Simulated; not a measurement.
The absorbance of the free sheet against photon energy computed for MgHClO (model structure).

Method: DFT, PBEsol, plane-wave PAW, default files, scalar-relativistic, independent-particle optical response without local fields. Run with response mesh 18×18×1, line width 0.1 eV, cutoff 420 eV, fixed occupations, geometry relaxed. Values taken over the cell's volume include its vacuum. Excitons and phonon-assisted transitions are missing, and so are local fields; PBEsol gaps are as a rule too small, which pulls the onset down and the polarisability up.

The absorbance of the free sheet, E ∥ x or y has structure finer than the step of the table below, so its rows give means over 0.25 eV, whole bins alone (the curve runs from 0 to 12 eV). Peaks (eV: height): 9.250: 12.4, 9.900: 12.6, 10.700: 11.7, 11.400: 16.2.

The absorbance of the free sheet, E ∥ x or y by photon energy; means over each step:

| photon energy (eV) | absorbance of the free sheet, E ∥ x or y (%) |
| --- | --- |
| 2.00 | 0 |
| 2.25 | 0.0219 |
| 2.50 | 0.145 |
| 2.75 | 0.126 |
| 3.00 | 0.0992 |
| 3.25 | 0.0847 |
| 3.50 | 0.0788 |
| 3.75 | 0.100 |
| 4.00 | 0.199 |
| 4.25 | 0.823 |
| 4.50 | 0.848 |
| 4.75 | 0.809 |
| 5.00 | 0.719 |
| 5.25 | 0.656 |
| 5.50 | 0.747 |
| 5.75 | 0.879 |
| 6.00 | 0.875 |
| 6.25 | 1.00 |
| 6.50 | 1.35 |
| 6.75 | 1.34 |
| 7.00 | 1.85 |
| 7.25 | 2.02 |
| 7.50 | 3.07 |
| 7.75 | 3.23 |
| 8.00 | 4.19 |
| 8.25 | 8.03 |
| 8.50 | 9.87 |
| 8.75 | 11.3 |
| 9.00 | 10.8 |
| 9.25 | 12.1 |
| 9.50 | 10.3 |
| 9.75 | 11.1 |
| 10.00 | 12.1 |
| 10.25 | 9.48 |
| 10.50 | 9.12 |
| 10.75 | 11.0 |
| 11.00 | 9.25 |
| 11.25 | 13.5 |
| 11.50 | 14.7 |
| 11.75 | 10.8 |

What are the main numbers here, and why do they look so?

The most distinct maxima of the absorbance of the free sheet, E ∥ x or y lie at 9.25, 9.90, 10.70 and 11.40 eV, the highest at 11.4 eV. It passes 3 % of its top at 4.15 eV. Light drives vertical transitions, so the absorption sets in only above the least direct gap, 2.38 eV, apart from the broadening.

Run time: 42 s on 4 threads of Arm Neoverse V2, shared host (SCF and optical response, PBEsol, MgHClO, 4 atoms, k-mesh 9×9×1, cutoff 420 eV, dense mesh 18×18×1).

[Hosts, paths, dates, database ids (printed as entryN), source tags and the programs' standing remarks are cut or masked in the printed files.]
